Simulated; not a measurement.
# Bands by layer and vacuum level of trilayer CaHCl, part 2 of 4

Aim: the bands that angle-resolved photoemission would see on trilayer CaHCl, and the vacuum level.

DFT, LDA, plane-wave PAW, default files, scalar-relativistic.

So far, gap on the k-mesh (eV): step 2 (the crystal that the slab is cut from) 4.07.

## Step 3: Relaxation

System of this step: CaHCl. The cell holds 18 atoms: 6 Cl, 6 Ca and 6 H. Its edges and angles: a = 3.851 Å, b = 3.851 Å, c = 32.907 Å, α = 90.0°, β = 90.0°, γ = 90.0°. It derives from CaHCl. How the cell was made: sheets cut from a layered crystal; 3 sheets. Regions: L1, 1 atom (1 Cl); L2, 1 atom (1 Ca); L3, 2 atoms (2 H); mid, 4 atoms (2 Ca and 2 H); rest, 10 atoms (3 Ca, 5 Cl and 2 H). Vacuum lies along c.

Levels and vacuum steps follow bond lengths, so the atoms are relaxed first. A dispersion term is on, which sets the spacing of the sheets. Its parameters are those fitted for PBE, a rough choice beside LDA, which binds strongly by itself.

input.yaml reads:

```yaml
crystal:
  lattice:
    - [3.851, 0.0, 0.0]
    - [0.0, 3.851, 0.0]
    - [0.0, 0.0, 32.90721]
  atoms:
    - { symbol: Cl, position: [0.5, 0.0, 0.772086421] }
    - { symbol: Ca, position: [0.0, 0.5, 0.738935662] }
    - { symbol: H, position: [0.5, 0.5, 0.708495342] }
    - { symbol: H, position: [0.0, 0.0, 0.708495342] }
    - { symbol: Ca, position: [0.5, 0.0, 0.678055022] }
    - { symbol: Cl, position: [0.0, 0.5, 0.644904263] }
    - { symbol: Cl, position: [0.5, 0.0, 0.563591079] }
    - { symbol: Ca, position: [0.0, 0.5, 0.53044032] }
    - { symbol: H, position: [0.5, 0.5, 0.5] }
    - { symbol: H, position: [0.0, 0.0, 0.5] }
    - { symbol: Ca, position: [0.5, 0.0, 0.46955968] }
    - { symbol: Cl, position: [0.0, 0.5, 0.436408921] }
    - { symbol: Cl, position: [0.5, 0.0, 0.355095737] }
    - { symbol: Ca, position: [0.0, 0.5, 0.321944978] }
    - { symbol: H, position: [0.5, 0.5, 0.291504658] }
    - { symbol: H, position: [0.0, 0.0, 0.291504658] }
    - { symbol: Ca, position: [0.5, 0.0, 0.261064338] }
    - { symbol: Cl, position: [0.0, 0.5, 0.227913579] }
kpoints:
  mp_grid: { grid: [6, 6, 1] }
scf:
  occupations: { method: fermi_dirac, width: 0.02 }
  n_extra_bands: 14
hamiltonian:
  xc: lda
  pseudopotentials: { kind: paw }
  dispersion: d3bj
output:
  forces: true
  write_potential: true
  volumetric_format: []
relax:
  f_tol: 0.03
  max_steps: 45
```

Started as:

```sh
$ dft run input.yaml --threads 4 --pin off --max-ram 12288MiB --backend cpu --events-out ev --progress --plain --runs-dir out
```

Numbers of over 12 decimals in the logs are rounded to 6 here.

What it wrote:

```text
Warning: the engine holds no damping parameters fitted to this dispersion correction and functional, so the run takes those fitted to pbe (hamiltonian.dispersion, under Limitations)
[...]
Crystal: 18 atoms, lattice volume = 488.021 Å³
Basis set: ecut = 420 eV, 9613 PW (Γ)
Bands: 68, of which v1, the nominal top of the filled ones, is band 54 counted from 1 (53 counted from 0)
Symmetry: 16 space group operations
[...]
k-points: 10 of 36
[...]
SCF iter   1: F=—  HF=-17024.449574 eV  |F-HF|=—  |Δ(HF+E_count)|=         —  Δρ=6.75e-3  dr2=1.84e-1  ethr=1.77e-3  ⟨swp⟩=19.2  Hψ=5293  notcnv=0  defer=2
[...]
SCF iter   6: F=-17024.388968 eV  HF=-17024.388969 eV  |F-HF|=3.78e-7  |Δ(HF+E_count)|=   1.74e-6  Δρ=9.19e-6  dr2=6.21e-7  ethr=1.12e-8  ⟨swp⟩=9.5  Hψ=5672  notcnv=0
SCF 1 converged in 6 iterations: F = -17024.388968 eV  dr2 = 6.21e-7
[...]
relax step   1: F+E_penalty+E_count = -17024.38896845 eV  Δ(F+E_penalty+E_count) = +0.000e0 eV  max|allowed force component| = 1.070e0 eV/Å  Δτ_max = 0.0000 Å  (6 SCF iters, dr2 threshold 2.25e-5 eV, accepted)
[...]
iter 1 solved again at ethr=1.75e-4 eV; its pass at ethr=3.10e-3 eV (dr2=1.89e-1 eV) is discarded
[...]
SCF iter   5: F=-17025.033462 eV  HF=-17025.033466 eV  |F-HF|=4.29e-6  |Δ(HF+E_count)|=   9.99e-6  Δρ=3.31e-5  dr2=8.98e-6  ethr=6.62e-8  ⟨swp⟩=12.0  Hψ=6477  notcnv=0
SCF 2 converged in 5 iterations: F = -17025.033462 eV  dr2 = 8.98e-6
[...]
relax step   2: F+E_penalty+E_count = -17025.03346174 eV  Δ(F+E_penalty+E_count) = -6.445e-1 eV  max|allowed force component| = 5.261e-1 eV/Å  Δτ_max = 0.1949 Å  (5 SCF iters, dr2 threshold 7.15e-5 eV, accepted)
SCF iter   1: F=—  HF=-17025.503709 eV  |F-HF|=—  |Δ(HF+E_count)|=         —  Δρ=5.83e-3  dr2=3.38e-1  ethr=2.05e-3  ⟨swp⟩=8.0  Hψ=2458  notcnv=0  defer=21
[...]
SCF iter   6: F=-17025.413531 eV  HF=-17025.413531 eV  |F-HF|=1.70e-7  |Δ(HF+E_count)|=   4.56e-7  Δρ=1.55e-5  dr2=8.68e-7  ethr=1.60e-8  ⟨swp⟩=11.0  Hψ=6045  notcnv=0
SCF 3 converged in 6 iterations: F = -17025.413531 eV  dr2 = 8.68e-7
relax step   3: F+E_penalty+E_count = -17025.41353114 eV  Δ(F+E_penalty+E_count) = -3.801e-1 eV  max|allowed force component| = 2.885e-1 eV/Å  Δτ_max = 0.1944 Å  (6 SCF iters, dr2 threshold 1.73e-5 eV, accepted)
[...]
relax step   4: F+E_penalty+E_count = -17025.62345033 eV  Δ(F+E_penalty+E_count) = -2.099e-1 eV  max|allowed force component| = 2.556e-1 eV/Å  Δτ_max = 0.2000 Å  (6 SCF iters, dr2 threshold 2.01e-5 eV, accepted)
[...]
relax step   5: F+E_penalty+E_count = -17025.74025068 eV  Δ(F+E_penalty+E_count) = -1.168e-1 eV  max|allowed force component| = 1.657e-1 eV/Å  Δτ_max = 0.1904 Å  (6 SCF iters, dr2 threshold 1.96e-5 eV, accepted)
[...]
relax step   6: F+E_penalty+E_count = -17025.80945563 eV  Δ(F+E_penalty+E_count) = -6.920e-2 eV  max|allowed force component| = 6.860e-2 eV/Å  Δτ_max = 0.1793 Å  (6 SCF iters, dr2 threshold 1.15e-5 eV, accepted)
[...]
relax step   7: F+E_penalty+E_count = -17025.81687990 eV  Δ(F+E_penalty+E_count) = -7.424e-3 eV  max|allowed force component| = 5.214e-2 eV/Å  Δτ_max = 0.0966 Å  (7 SCF iters, accepted)
SCF iter   1: F=—  HF=-17025.818785 eV  |F-HF|=—  |Δ(HF+E_count)|=         —  Δρ=3.91e-4  dr2=1.64e-3  ethr=7.18e-6  ⟨swp⟩=4.1  Hψ=1757  notcnv=0  defer=82
[...]
SCF iter   5: F=-17025.817588 eV  HF=-17025.817588 eV  |F-HF|=4.68e-8  |Δ(HF+E_count)|=   1.21e-7  Δρ=3.48e-6  dr2=9.28e-8  ethr=9.26e-11  ⟨swp⟩=8.6  Hψ=5295  notcnv=0
SCF 8 converged in 5 iterations: F = -17025.817588 eV  dr2 = 9.28e-8
relax step   8: F+E_penalty+E_count = -17025.81758806 eV  Δ(F+E_penalty+E_count) = -7.082e-4 eV  max|allowed force component| = 1.147e-2 eV/Å  Δτ_max = 0.0137 Å  (5 SCF iters, accepted)
NSCF: frozen V_eff on 10 k-points
the band table was solved once a step of the walk had ended and its energy, with any forces and stress, was formed, with the checks that follow a solve (4442 applications of the Hamiltonian). They found nothing against the state; the energy, forces and stress were not computed again (output.eigenvalues in the input reference)
WARN: The output density's exchange-correlation potential varies sharply where the density is thin. Do not read a vacuum level from v_tot or v_xc, or from such a field of the output density. On a cell that repeats whose density bears no net charge and no dipole along the vacuum's axis use v_es (v_loc + v_h of the components); under efield.dipole_correction with no amplitude use v_es + v_field, which holds any externa [...]
SCF converged after 5 iterations
Free energy (F): -17025.817588 eV
[...]
Internal energy: -17025.817588 eV  (E = F + TS)
E sigma→0 (E₀):  -17025.817588 eV
Fermi energy:    2.156137 eV
[...]
--- Forces (eV/Å), atoms counted from 1 ---
  atom   1  Cl     0.00000000     0.00000000     0.00222854
  atom   2  Ca     0.00000000     0.00000000    -0.00387553
  atom   3  H      0.00000000     0.00000000     0.00247444
  atom   4  H      0.00000000     0.00000000     0.00247444
  atom   5  Ca     0.00000000     0.00000000    -0.01146974
  atom   6  Cl     0.00000000     0.00000000     0.00856852
  atom   7  Cl     0.00000000     0.00000000     0.00795703
  atom   8  Ca     0.00000000     0.00000000    -0.00345256
  atom   9  H     -0.00000000     0.00000000    -0.00000000
  atom  10  H      0.00000000     0.00000000     0.00000000
  atom  11  Ca    -0.00000000     0.00000000     0.00345256
  atom  12  Cl     0.00000000     0.00000000    -0.00795703
  atom  13  Cl     0.00000000     0.00000000    -0.00856852
  atom  14  Ca     0.00000000     0.00000000     0.01146974
  atom  15  H      0.00000000     0.00000000    -0.00247444
  atom  16  H      0.00000000     0.00000000    -0.00247444
  atom  17  Ca     0.00000000     0.00000000     0.00387553
  atom  18  Cl     0.00000000     0.00000000    -0.00222854
  max |Σ_I F_I| component: 2.60e-18 eV/Å
--- Band table (eV; the first three rows and the last of 10) ---
  k-point 0: bands = [... 50 lower, 0.0198, 0.0398, 0.0716, 0.2530, 4.0097, 4.2883, 4.5316, 4.9967, ... 10 higher]
  k-point 1: bands = [... 50 lower, 0.0969, 0.1120, 0.2190, 0.2367, 4.5055, 4.6854, 4.8640, 4.8888, ... 10 higher]
  k-point 2: bands = [... 50 lower, 0.0736, 0.0953, 0.2504, 0.2508, 4.9693, 5.0786, 5.1763, 5.2764, ... 10 higher]
  k-point 9: bands = [... 50 lower, -0.4083, -0.4083, -0.2154, -0.2154, 4.8577, 4.8577, 5.2611, 5.2611, ... 10 higher]
--- Relaxed structure (8 steps of the walk, 8 accepted, 0 SCFs on fresh bases) ---
  F+E_penalty+E_count = -17025.81758806 eV   max|allowed force component| = 1.147e-2 eV/Å
  atoms:
    - { symbol: Cl, position: [0.5, 0, 0.756197] }
    - { symbol: Ca, position: [0, 0.5, 0.724668] }
    - { symbol: H, position: [0.5, 0.5, 0.688078] }
    - { symbol: H, position: [0, 0, 0.688078] }
    - { symbol: Ca, position: [0.5, 0, 0.651318] }
    - { symbol: Cl, position: [0, 0.5, 0.622332] }
    - { symbol: Cl, position: [0.5, 0, 0.565766] }
    - { symbol: Ca, position: [0, 0.5, 0.536936] }
    - { symbol: H, position: [0.5, 0.5, 0.5] }
    - { symbol: H, position: [0, 0, 0.5] }
    - { symbol: Ca, position: [0.5, 0, 0.463064] }
    - { symbol: Cl, position: [0, 0.5, 0.434234] }
    - { symbol: Cl, position: [0.5, 0, 0.377668] }
    - { symbol: Ca, position: [0, 0.5, 0.348682] }
    - { symbol: H, position: [0.5, 0.5, 0.311922] }
    - { symbol: H, position: [0, 0, 0.311922] }
    - { symbol: Ca, position: [0.5, 0, 0.275332] }
    - { symbol: Cl, position: [0, 0.5, 0.243803] }
```

The job ended after 36 s (4 threads of Intel Xeon Platinum 8488C (Sapphire Rapids), shared host; peak memory 1.2 GiB; 2.3 min of CPU time).

The steps of the relaxation:

```csv
step,energy less that of the first step (eV),largest force component (eV/Å)
1,0.0000,1.0696
2,-0.6445,0.5261
3,-1.0246,0.2885
4,-1.2345,0.2556
5,-1.3513,0.1657
6,-1.4205,0.0686
7,-1.4279,0.0521
8,-1.4286,0.0115
```

Forces are held to the 16 operations that the run works with; a distortion that breaks them can't arise in this run.

The atoms that moved most (Å):

```csv
atom,dx,dy,dz,length
Ca5,0.000,0.000,-0.880,0.880
Ca14,0.000,0.000,0.880,0.880
Cl6,0.000,0.000,-0.743,0.743
Cl13,0.000,0.000,0.743,0.743
H4,0.000,0.000,-0.672,0.672
H3,0.000,0.000,-0.672,0.672
H15,0.000,0.000,0.672,0.672
H16,0.000,0.000,0.672,0.672
```

The relaxed structure:

```cif
data_structure
_symmetry_space_group_name_H-M 'P 1'
_symmetry_Int_Tables_number 1
_cell_length_a 3.8510
_cell_length_b 3.8510
_cell_length_c 32.9072
_cell_angle_alpha 90.000
_cell_angle_beta 90.000
_cell_angle_gamma 90.000
_cell_volume 488.02
loop_
_atom_site_label
_atom_site_type_symbol
_atom_site_fract_x
_atom_site_fract_y
_atom_site_fract_z
_atom_site_occupancy
Cl1 Cl 0.50000 0.00000 0.75620 1
Ca2 Ca 0.00000 0.50000 0.72467 1
H3 H 0.50000 0.50000 0.68808 1
H4 H 0.00000 0.00000 0.68808 1
Ca5 Ca 0.50000 0.00000 0.65132 1
Cl6 Cl 0.00000 0.50000 0.62233 1
Cl7 Cl 0.50000 0.00000 0.56577 1
Ca8 Ca 0.00000 0.50000 0.53694 1
H9 H 0.50000 0.50000 0.50000 1
H10 H 0.00000 0.00000 0.50000 1
Ca11 Ca 0.50000 0.00000 0.46306 1
Cl12 Cl 0.00000 0.50000 0.43423 1
Cl13 Cl 0.50000 0.00000 0.37767 1
Ca14 Ca 0.00000 0.50000 0.34868 1
H15 H 0.50000 0.50000 0.31192 1
H16 H 0.00000 0.00000 0.31192 1
Ca17 Ca 0.50000 0.00000 0.27533 1
Cl18 Cl 0.00000 0.50000 0.24380 1
```

Numbers from this step:

| Quantity | Value |
| --- | --- |
| free energy | -17025.8176 eV |
| Fermi energy | 2.156 eV |
| gap on the k-mesh | 3.757 eV |
| ionisation potential, upper face | 6.695 eV |
| upper vacuum level less the lowest empty level (Kohn–Sham affinity) | 2.938 eV |
| ionisation potential, lower face | 6.695 eV |

The relaxation ends 79 meV an atom lower, with a largest force component of 0.011 eV/Å.

## Step 4: Layer-resolved bands, DOS and potential

This is the main run. States are solved along the surface zone's path and weighed by where they lie along the normal, since photoemission sees the top layers.

input.yaml reads:

```yaml
crystal:
  lattice:
    - [3.851, 0.0, 0.0]
    - [0.0, 3.851, 0.0]
    - [0.0, 0.0, 32.90721]
  atoms:
    - { symbol: Cl, position: [0.5, 0.0, 0.7561973336] }
    - { symbol: Ca, position: [0.0, 0.5, 0.7246681931] }
    - { symbol: H, position: [0.5, 0.5, 0.6880775712] }
    - { symbol: H, position: [0.0, 0.0, 0.6880775712] }
    - { symbol: Ca, position: [0.5, 0.0, 0.6513177596] }
    - { symbol: Cl, position: [0.0, 0.5, 0.6223320488] }
    - { symbol: Cl, position: [0.5, 0.0, 0.5657655699] }
    - { symbol: Ca, position: [0.0, 0.5, 0.5369364562] }
    - { symbol: H, position: [0.5, 0.5, 0.5] }
    - { symbol: H, position: [0.0, 0.0, 0.5] }
    - { symbol: Ca, position: [0.5, 0.0, 0.4630635438] }
    - { symbol: Cl, position: [0.0, 0.5, 0.4342344301] }
    - { symbol: Cl, position: [0.5, 0.0, 0.3776679512] }
    - { symbol: Ca, position: [0.0, 0.5, 0.3486822404] }
    - { symbol: H, position: [0.5, 0.5, 0.3119224288] }
    - { symbol: H, position: [0.0, 0.0, 0.3119224288] }
    - { symbol: Ca, position: [0.5, 0.0, 0.2753318069] }
    - { symbol: Cl, position: [0.0, 0.5, 0.2438026664] }
kpoints:
  mp_grid: { grid: [8, 8, 1] }
scf:
  occupations: { method: fermi_dirac, width: 0.02 }
  n_extra_bands: 16
hamiltonian:
  xc: lda
  pseudopotentials: { kind: paw }
output:
  forces: true
  write_potential: true
  volumetric_format: []
  efg: { contact_densities: true }
  dos:
    projected:
      site_lists:
        layer_1: [0]
        layer_2: [1]
        layer_3: [3, 2]
        middle: [7, 8, 9, 10]
        other_layers: [4, 5, 6, 11, 12, 13, 14, 15, 16, 17]
    de: 0.05
    e_range: [-30, 12]
    method: { smearing: { sigma: 0.12, scheme: gaussian } }
  eigenstates:
    kpoints:
      - [0.5, 0.5, 0.0]
      - [0.46428571, 0.46428571, 0.0]
      - [0.42857143, 0.42857143, 0.0]
      - [0.39285714, 0.39285714, 0.0]
      - [0.35714286, 0.35714286, 0.0]
      - [0.32142857, 0.32142857, 0.0]
      # [... 26 more points ...]
      - [0.5, 0.4, 0.0]
      - [0.5, 0.45, 0.0]
    e_range: [-8.0, 6.0]
    unfold:
      supercell_matrix: [[1, 0, 0], [0, 1, 0], [0, 0, 1]]
      layers:
        axis: 3
        edges: [0.122249, 0.330302, 0.413498, 0.586502, 0.669696, 0.877749]
```

What it wrote:

```text
[...]
Crystal: 18 atoms, lattice volume = 488.021 Å³
Basis set: ecut = 420 eV, 9613 PW (Γ)
Bands: 70, of which v1, the nominal top of the filled ones, is band 54 counted from 1 (53 counted from 0)
Symmetry: 16 space group operations
[...]
k-points: 15 of 64
[...]
SCF iter   1: F=—  HF=-17022.097612 eV  |F-HF|=—  |Δ(HF+E_count)|=         —  Δρ=7.05e-3  dr2=1.93e-1  ethr=1.77e-3  ⟨swp⟩=16.5  Hψ=7923  notcnv=0  defer=9
[...]
SCF iter   7: F=-17022.032800 eV  HF=-17022.032800 eV  |F-HF|=1.11e-9  |Δ(HF+E_count)|=   5.55e-8  Δρ=3.34e-6  dr2=4.16e-8  ethr=9.26e-11  ⟨swp⟩=24.3  Hψ=10265  notcnv=0
SCF 1 converged in 7 iterations: F = -17022.032800 eV  dr2 = 4.16e-8
[...]
SCF converged after 7 iterations
Free energy (F): -17022.032800 eV
[...]
Internal energy: -17022.032800 eV  (E = F + TS)
E sigma→0 (E₀):  -17022.032800 eV
Fermi energy:    2.163624 eV
[...]
--- Forces (eV/Å), atoms counted from 1 ---
  atom   1  Cl     0.00000000     0.00000000     0.07659867
  atom   2  Ca     0.00000000     0.00000000     0.07867210
  atom   3  H      0.00000000     0.00000000     0.00984778
  atom   4  H      0.00000000     0.00000000     0.00984778
  atom   5  Ca     0.00000000     0.00000000     0.02930421
  atom   6  Cl     0.00000000     0.00000000     0.02613641
  atom   7  Cl     0.00000000     0.00000000     0.00019447
  atom   8  Ca     0.00000000     0.00000000    -0.01023930
  atom   9  H      0.00000000     0.00000000     0.00000000
  atom  10  H      0.00000000     0.00000000     0.00000000
  atom  11  Ca     0.00000000     0.00000000     0.01023930
  atom  12  Cl     0.00000000     0.00000000    -0.00019447
  atom  13  Cl     0.00000000     0.00000000    -0.02613641
  atom  14  Ca     0.00000000     0.00000000    -0.02930421
  atom  15  H      0.00000000    -0.00000000    -0.00984778
  atom  16  H     -0.00000000     0.00000000    -0.00984778
  atom  17  Ca     0.00000000     0.00000000    -0.07867210
  atom  18  Cl     0.00000000     0.00000000    -0.07659867
  max |Σ_I F_I| component: 1.39e-17 eV/Å
[...]
atom   1  Cl V_zz =    -4.581551   η = 0.0000   by run symmetry: allowed
            electrostatic potential = -1770.912799 V   contact ρ = 23904.669247 e/Å³
  atom   2  Ca V_zz =    +2.159309   η = 0.0000   by run symmetry: allowed
            electrostatic potential = -2208.319875 V   contact ρ = 40967.539411 e/Å³
  atom   3  H  V_zz =    -0.030932   η = 0.4698   by run symmetry: allowed
            electrostatic potential = -37.851615 V   contact ρ = 2.743452 e/Å³
  atom   4  H  V_zz =    -0.030932   η = 0.4698   by run symmetry: allowed
            electrostatic potential = -37.851615 V   contact ρ = 2.743452 e/Å³
  atom   5  Ca V_zz =    +0.045867   η = 0.0000   by run symmetry: allowed
            electrostatic potential = -2208.556714 V   contact ρ = 40967.588400 e/Å³
  atom   6  Cl V_zz =    -0.861820   η = 0.0000   by run symmetry: allowed
            electrostatic potential = -1770.620907 V   contact ρ = 23904.638226 e/Å³
  atom   7  Cl V_zz =    -1.027714   η = 0.0000   by run symmetry: allowed
            electrostatic potential = -1770.634115 V   contact ρ = 23904.628390 e/Å³
  atom   8  Ca V_zz =    +0.082680   η = 0.0000   by run symmetry: allowed
            electrostatic potential = -2208.553655 V   contact ρ = 40967.592451 e/Å³
  atom   9  H  V_zz =    -0.023980   η = 0.0000   by run symmetry: allowed
            electrostatic potential = -37.863342 V   contact ρ = 2.741292 e/Å³
  atom  10  H  V_zz =    -0.023980   η = 0.0000   by run symmetry: allowed
            electrostatic potential = -37.863342 V   contact ρ = 2.741292 e/Å³
  atom  11  Ca V_zz =    +0.082680   η = 0.0000   by run symmetry: allowed
            electrostatic potential = -2208.553655 V   contact ρ = 40967.592451 e/Å³
  atom  12  Cl V_zz =    -1.027714   η = 0.0000   by run symmetry: allowed
            electrostatic potential = -1770.634115 V   contact ρ = 23904.628390 e/Å³
  atom  13  Cl V_zz =    -0.861820   η = 0.0000   by run symmetry: allowed
            electrostatic potential = -1770.620907 V   contact ρ = 23904.638226 e/Å³
  atom  14  Ca V_zz =    +0.045867   η = 0.0000   by run symmetry: allowed
            electrostatic potential = -2208.556714 V   contact ρ = 40967.588400 e/Å³
  atom  15  H  V_zz =    -0.030932   η = 0.4698   by run symmetry: allowed
            electrostatic potential = -37.851615 V   contact ρ = 2.743452 e/Å³
  atom  16  H  V_zz =    -0.030932   η = 0.4698   by run symmetry: allowed
            electrostatic potential = -37.851615 V   contact ρ = 2.743452 e/Å³
  atom  17  Ca V_zz =    +2.159309   η = 0.0000   by run symmetry: allowed
            electrostatic potential = -2208.319875 V   contact ρ = 40967.539411 e/Å³
  atom  18  Cl V_zz =    -4.581551   η = 0.0000   by run symmetry: allowed
            electrostatic potential = -1770.912799 V   contact ρ = 23904.669247 e/Å³
--- Band table (eV; the first three rows and the last of 15) ---
  k-point 0: bands = [... 50 lower, 0.0200, 0.0400, 0.0717, 0.2532, 4.0099, 4.2885, 4.5317, 4.9968, ... 12 higher]
  k-point 1: bands = [... 50 lower, 0.0849, 0.0890, 0.1701, 0.2402, 4.3008, 4.5319, 4.7449, 4.9889, ... 12 higher]
  k-point 2: bands = [... 50 lower, 0.1078, 0.1190, 0.2351, 0.2744, 4.8178, 4.9638, 5.0045, 5.0256, ... 12 higher]
  k-point 14: bands = [... 50 lower, -0.4080, -0.4080, -0.2152, -0.2152, 4.8579, 4.8579, 5.2613, 5.2613, ... 12 higher]
```

It took 34 s on 4 threads; peak memory 1.5 GiB; 2.2 min of CPU time.

Numbers from this step:

- free energy: -17022.0328 eV
- Fermi energy: 2.164 eV
- gap on the k-mesh: 3.735 eV
- share of occupied states in no projected shell: 0.0173 of the occupied states in the window
- ionisation potential, upper face: 6.673 eV
- ionisation potential, lower face: 6.673 eV

(Continued in part 3 of 4.)

[Logs are printed without paths, hosts, clocks, repeated set-up lines and the standing remarks that a program may print on its own settings, such as how far it seeks lower states.]

[Hosts, paths, dates, database ids (printed as entryN), source tags and the programs' standing remarks are cut or masked in the printed files.]

[Maps of the electrostatic potential energy from the program leave out the sawtooth potential of an applied field or a dipole correction, so their vacuum need not be flat; work functions include it.]
